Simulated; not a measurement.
# Al2O3 (R-3c): I_O, q = +1, part 2 of 2

How does the lattice of Al2O3 (R-3c) respond to I_O at charge +1, and which states lie at the filling edge? The model is a cell of 80 host atoms with 1 O taken out and 1 I put in.

Plane-wave PAW DFT, PBEsol; relaxation and single points of a defect supercell at fixed charge in a uniform background.

So far: Starting point; Geometry, PBEsol.

## (3) Levels and charges at this geometry

Level of this step: plane-wave PAW DFT, PBEsol; single point of a charged defect supercell on the structure relaxed with PBEsol; PAW set soft_1.

The relaxed structure is kept and the sampling changed to a 2×2×2 shifted mesh. This run also reports how far each state near the gap is spread.

The sampling is now a 2×2×2 shifted mesh.

File qp1.point/input.yaml:

```yaml
crystal:
  checkpoint: "../qp1.relax.run"
  host: checkpoint
total_charge: 1
basis:
  ecutwfc: 420
  xc_grid: 2
hamiltonian:
  xc: pbesol
  pseudopotentials: { kind: paw, paw: { folder: soft_1 }, xc_functional: pbe }
kpoints:
  mp_grid: { grid: [2, 2, 2], shift: [0.5, 0.5, 0.5] }
scf:
  occupations: { method: fermi_dirac, width: 0.01 }
  max_iter: 100
output:
  forces: true
  eigenvalues: true
  charged_corrections:
    epsilon: [3.29, 3.29, 3.26]
    static_epsilon: [9.66, 9.66, 11.75]
    defect_position: [0.625, 0.277916, 0.472084]
  eigenstates: { localisation: true }
  populations: true
  band_densities: [{ bands: [v1, v1] }, { bands: [c1, c1] }]
  write_density: true
  write_potential: true
  volumetric_format: npy
checkpoint:
  read: "../qp1.relax.run"
  write: "../qp1.point.run"
  compress: false
  write_wavefunctions: false
  write_every: 100000
```

Launch:

```
dft run input.yaml --threads 4 --pin off --max-ram 7536MiB --backend cpu --events-out ev --progress --plain --runs-dir out
```

Numbers of over 12 decimals in the logs are rounded to 6 here.

The program printed:

```text
[...]
crystal.checkpoint: the structure is that of <dir>, a `relax` run, at its step 6: its result, under pbesol at a charge of 1 e; 80 atoms read, 0 with a starting moment; crystal.structure_sha256 for this input is
[...]
Crystal: 80 atoms, lattice volume = 684.717 Å³
Basis set: ecut = 420 eV, 13355 PW (Γ), exchange–correlation on 144×144×144 points (8 copies of the dense FFT grid, shifted against one another)
Bands: 277, of which v1, the nominal top of the filled ones, is band 197 counted from 1 (196 counted from 0)
Symmetry: 1 space group operations
[...]
k-points: 4 of 8 (time reversal used)
[...]
iter 1 solved again at ethr=2.84e-7 eV; its pass at ethr=3.10e-3 eV (dr2=1.12e-3 eV) is discarded
[...]
SCF iter   6: F=-50703.230119 eV  HF=-50703.230119 eV  |F-HF|=2.09e-9  |Δ(HF+E_count)|=   7.42e-9  Δρ=1.90e-6  dr2=2.15e-8  ethr=2.54e-11  ⟨swp⟩=19.2  Hψ=8634  notcnv=0
SCF 1 converged in 6 iterations: F = -50703.230119 eV  dr2 = 2.15e-8
[...]
SCF converged after 6 iterations
Free energy (F): -50703.230119 eV
[...]
Internal energy: -50703.230119 eV  (E = F + TS)
E sigma→0 (E₀):  -50703.230119 eV
Fermi energy:    11.772280 eV
[...]
--- Forces (eV/Å), atoms counted from 1 ---
  atom   1  Al     0.00085624    -0.00040022     0.00586221
  atom   2  Al    -0.01467139    -0.00004768    -0.01372651
  [... 13 atoms left out ...]
  atom  16  O      0.01182391     0.01020450     0.00771094
  [... 1 atom left out ...]
  atom  18  O     -0.00558285     0.00294925     0.00049473
  [... 22 atoms left out ...]
  atom  41  Al     0.00709084     0.01247006     0.01436603
  [... 3 atoms left out ...]
  atom  45  O      0.01089702    -0.00032372    -0.00164236
  [... 3 atoms left out ...]
  atom  49  I      0.00908250    -0.01541219    -0.00035241
  [... 3 atoms left out ...]
  atom  53  Al    -0.00226597    -0.00390704    -0.00334082
  atom  54  Al     0.00434971    -0.00070866     0.00368112
  [... 3 atoms left out ...]
  atom  58  O     -0.00070019     0.00729609    -0.00096112
  [... 21 atoms left out ...]
  atom  80  O     -0.01469828    -0.00453875    -0.00844379
  max |Σ_I F_I| component: 8.08e-6 eV/Å
[...]
F Makov-Payne    = n/a  (the rows are of the electrons' constant alone; dft place-levels tells what screens the charge)
[...]
--- Band table (eV) ---
[...]
[... further k-points left out ...]
--- Löwdin populations: 80 sites ---
  site symbol       q [e]
     0     Al      1.7314
     1     Al      1.9000
  [... 13 atoms left out ...]
    15      O      6.7784
  [... 1 atom left out ...]
    17      O      6.7822
  [... 22 atoms left out ...]
    40     Al      1.8999
  [... 3 atoms left out ...]
    44      O      6.7723
  [... 3 atoms left out ...]
    48      I     16.3208
  [... 3 atoms left out ...]
    52     Al      1.8609
    53     Al      1.8609
  [... 3 atoms left out ...]
    57      O      6.7823
  [... 21 atoms left out ...]
    79      O      6.7784
  spilling = 0.007941 (of n_electrons = 394.000000)
--- Band densities, each state counted as filled ---
  window                                       electrons  max residual (eV)  cut levels
  bands: [v1, v1]                               2.000000             3.0e-9           0
  bands: [c1, c1]                               2.000000             3.8e-4           0
```

Run time: 67 s. Hardware: 4 threads of Arm Neoverse V1, shared host; peak memory 3.5 GiB; 4.2 min of CPU time.

Under PBEsol at a 2×2×2 shifted mesh the largest force component on this structure is 0.02 eV/Å.

From eigenstates.tsv, first k-point; energies on the run's zero. The participation number counts the atoms that a state is spread over, of 80; bands count from 0.

| spin | band | energy (eV) | occupation | participation | largest share on | share |
| --- | --- | --- | --- | --- | --- | --- |
| both | 191 | 7.860 | 2.00 | 26.0 | O80 | 0.09 |
| both | 192 | 7.901 | 2.00 | 36.8 | O10 | 0.06 |
| both | 193 | 7.935 | 2.00 | 40.8 | O16 | 0.06 |
| both | 194 | 8.556 | 2.00 | 11.3 | I49 | 0.24 |
| both | 195 | 8.952 | 2.00 | 9.1 | I49 | 0.27 |
| both | 196 | 9.134 | 2.00 | 6.2 | I49 | 0.36 |
| both | 197 | 14.397 | 0.00 | 77.7 | Al53 | 0.02 |
| both | 198 | 15.547 | 0.00 | 15.6 | I49 | 0.15 |
| both | 199 | 15.847 | 0.00 | 62.3 | Al53 | 0.04 |
| both | 200 | 15.926 | 0.00 | 13.4 | I49 | 0.18 |
| both | 201 | 16.450 | 0.00 | 27.1 | I49 | 0.13 |

Under PBEsol at the first k-point of a 2×2×2 shifted mesh, the highest filled state is spread over 6 of 80 atoms, and the lowest empty one, 5.26 eV above it, is spread over 78 of 80 atoms.

Valence electrons by atom (Löwdin), nearest atoms first, with the excess over far atoms of the same element, which can also hold differences between inequivalent host sites (the log counts sites from 0):

| atom | distance from the centre (Å) | electrons | excess |
| --- | --- | --- | --- |
| I49 | 0.20 | 16.321 | - |
| Al53 | 2.24 | 1.861 | 0.126 |
| Al54 | 2.24 | 1.861 | 0.126 |
| Al2 | 2.38 | 1.900 | 0.165 |
| Al41 | 2.39 | 1.900 | 0.165 |
| O16 | 2.58 | 6.778 | 0.007 |
| O80 | 2.59 | 6.778 | 0.007 |
| O18 | 2.73 | 6.782 | 0.011 |

Smooth density of the highest filled band in the bc plane at fractional x = 0.625, through the centre, with atoms of Al and I and O within 0.45 Å of it.

Ten even steps from '_' (-0.01 Å⁻³) to '@' (0.29 Å⁻³), each cell a mean:
```
__________________________________________________________
__________________________________________________________
__________________________________________________________
__________________________________________________________
__________________________________________________________
__________________________________________________________
__________________________________________________________
__________________________________________________________
__________......__________________________________________
____________::----..______________________________________
______....__..--**++::____________________________________
______..----..__++##**--__________________________________
________::++++==++@@##++::________________________________
________..--**%%@@==----::..______________________________
__________..--****==____....______________________________
______________::----..____________________________________
__________________....____________________________________
__________________________________________________________
__________________________________________________________
__________________________________________________________
__________________________________________________________
__________________________________________________________
__________________________________________________________
__________________________________________________________
```
Columns run along b (10.3 Å), rows up along c (10.3 Å). Atoms in or near the plane, at fractional coordinates: Al at (0.07, 0.08), Al at (0.18, 0.18), I at (0.30, 0.45), O at (0.27, 0.98), Al at (0.58, 0.07), Al at (0.68, 0.17), O at (0.77, 0.48), Al at (0.57, 0.57), Al at (0.67, 0.68), O at (0.78, 0.97).

Smooth density of the lowest empty band in the bc plane at fractional x = 0.625, through the centre, with atoms of Al and I and O within 0.45 Å of it.

Ten steps, logarithmic in the rise over the least value, from '_' (-0.07 × 1e-2 Å⁻³) to '@' (3.30 × 1e-2 Å⁻³), each cell a mean:
```
----====++--++%%@@%%==--====------==++++--##@@@@**--======
--------++++--++%%%%++--====--------==++====**%%##----====
--------==++++==--==----====----------==++==--====----====
========++++**++==============--------==++++====--======++
++++++++******++++====++++============++++++========++++==
====++********++==--==================++++++==----==++++==
======++++++++==--------======--==============------==++++
++==--==++++++==----==--==++++================------==++++
**++==----==++====::::--==++++++++++========++==----==++**
**++++==----======------++****++++++++==----==++++==++****
++++++++====++++++==----++******++++++--==++==--==++******
++========++++++==++----==++******++++==++%%%%**--==++****
==----======++==__--==----====++++****++==##@@@@**--==++==
--==--::----====--::====--------====++++====##%%##--======
----------------====++++==::--------==++++==--====--======
====--========------====--::--======++++++====----====++++
====++++******++--------::::--==++******++++==========++==
====++++********==------------==++**##****++==----========
==--==++++++****++------========++******++++==--------====
======++++++++**++==--==++****++++******++++==--------====
========++++++++**++====++**##**********++++++==------====
==============++++++++==++**********++++====++++========++
++========--==++====++++++****++++++++==--++======++++++++
==========--##%%%%==--====++++++++++++====%%%%**--====++==
```
Columns run along b (10.3 Å), rows up along c (10.3 Å). Atoms in or near the plane, at fractional coordinates: Al at (0.07, 0.08), Al at (0.18, 0.18), I at (0.30, 0.45), O at (0.27, 0.98), Al at (0.58, 0.07), Al at (0.68, 0.17), O at (0.77, 0.48), Al at (0.57, 0.57), Al at (0.67, 0.68), O at (0.78, 0.97).

Valence density in the bc plane at fractional x = 0.625, through the centre, with atoms of Al and I and O within 0.45 Å of it. It is the smooth field of the valence electrons, not physical close to the nuclei.

Values in units of 1e0 e/Å³, 13 rows by 16 columns, each cell a mean:
```
0.6 0.5 0.2 1.1 5.2 2.6 0.3 0.2 0.6 0.5 0.2 1.1 5.3 2.9 0.3 0.2
0.3 0.5 0.2 0.1 0.4 0.7 0.3 0.1 0.4 0.6 0.3 0.1 0.5 0.8 0.3 0.1
0.1 0.2 0.2 0.2 0.2 0.2 0.1 0.1 0.1 0.2 0.2 0.2 0.2 0.1 0.1 0.1
0.2 0.2 0.1 0.2 0.6 0.8 0.3 0.1 0.2 0.2 0.1 0.2 0.5 0.6 0.2 0.1
0.2 0.2 0.2 0.3 0.3 0.6 0.5 0.2 0.2 0.2 0.2 0.2 0.3 0.5 0.4 0.2
0.1 0.2 0.4 0.8 0.8 0.3 0.2 0.2 0.1 0.1 0.4 1.0 0.8 0.2 0.1 0.2
0.5 0.3 0.4 2.0 8.9 4.3 0.4 0.2 0.3 0.2 0.3 2.2 5.9 1.7 0.2 0.2
0.7 0.8 0.3 0.6 5.5 8.6 1.5 0.2 0.3 0.5 0.2 0.3 2.1 1.9 0.3 0.2
0.2 0.4 0.3 0.1 0.3 0.8 0.6 0.2 0.1 0.3 0.2 0.1 0.1 0.2 0.2 0.1
0.2 0.2 0.2 0.1 0.2 0.2 0.2 0.1 0.1 0.2 0.1 0.2 0.4 0.3 0.1 0.1
0.2 0.3 0.2 0.1 0.3 0.5 0.3 0.1 0.2 0.2 0.2 0.1 0.4 0.8 0.5 0.2
0.1 0.2 0.3 0.4 0.3 0.2 0.3 0.2 0.1 0.2 0.2 0.3 0.3 0.3 0.3 0.2
0.2 0.1 0.4 2.0 3.1 0.6 0.1 0.2 0.2 0.1 0.3 1.8 2.9 0.6 0.1 0.2
```
Columns run along b (10.3 Å), rows up along c (10.3 Å). Atoms in or near the plane, at fractional coordinates: Al at (0.07, 0.08), Al at (0.18, 0.18), I at (0.30, 0.45), O at (0.27, 0.98), Al at (0.58, 0.07), Al at (0.68, 0.17), O at (0.77, 0.48), Al at (0.57, 0.57), Al at (0.67, 0.68), O at (0.78, 0.97).

From the caveats of place-levels on the PBEsol run of this state at a 2×2×2 shifted mesh, each cut to its opening words:

- charge +1: it parts from the run at its places by a charge that spreads by about 3.8 Å along one vector (1.4 Å or more is wide), by its potential at epsilon [3.29, 3.29, [...]
- charge +1: its displacements don't fall off away from the defect: farther atoms stand 0.021 Å off the host's places

## (4) Results

| Property | Result |
| --- | --- |
| charge | +1 |
| total moment | none, the run has no spin polarisation |
| energy gained in the first finished relaxation of this state as set up | 17.15 eV, from the randomly displaced start |
| largest displacement from the ideal sites | 0.53 Å |
| neighbours of I49 | Al 2.29, Al 2.29, Al 2.39, Al 2.39, O 2.73, O 2.73, O 2.76, O 2.76, O 2.78, O 2.78 Å |
| move of I49 off its site | 0.21 Å |
| highest filled state at the first k-point | spread over 6 of 80 atoms |
| lowest empty state at the first k-point | 5.26 eV above it, spread over 78 of 80 atoms |

In words: At charge +1 the cell relaxes by 17.15 eV from its start (a figure that depends in part on that start) in its first finished relaxation; after the last one (PBEsol) atoms stand up to 0.53 Å from the ideal sites; at the first k-point the highest filled state is spread over 6 of 80 atoms and the lowest empty one lies 5.26 eV above it. place-levels (PBEsol) holds charge +1 at 0 μB, and puts (+1/0) at 6.06 eV (with band filling) above the valence top, with a gap of 6.04 eV. The energy fell by 17.151 eV from the randomly displaced start; against the sites as typed, Al41 ends farthest off, by 0.53 Å, once the mean shift is taken out. Against a neutral run at the same places, place-levels reads the difference in charge as wide (3.81 Å where it is widest against the cell, wide from 1.36 Å); the carrier so read can be that of either run. Keep in mind: PBEsol makes the gap too small and tends to spread out bound carriers; spin–orbit coupling, which can matter with heavy atoms, is left out.

[Logs are printed without paths, hosts, clocks, repeated set-up lines and the standing remarks that a program may print on its own settings, such as how far it seeks lower states.]

[Hosts, paths, dates, database ids (printed as entryN), source tags and the programs' standing remarks are cut or masked in the printed files.]

[A defect's name tells the site on which it was built; relaxed atoms can leave that site.]

[For some hosts the program warned that the k-mesh of the response run may be too coarse for force constants and the static dielectric constant; such warnings are not shown here.]
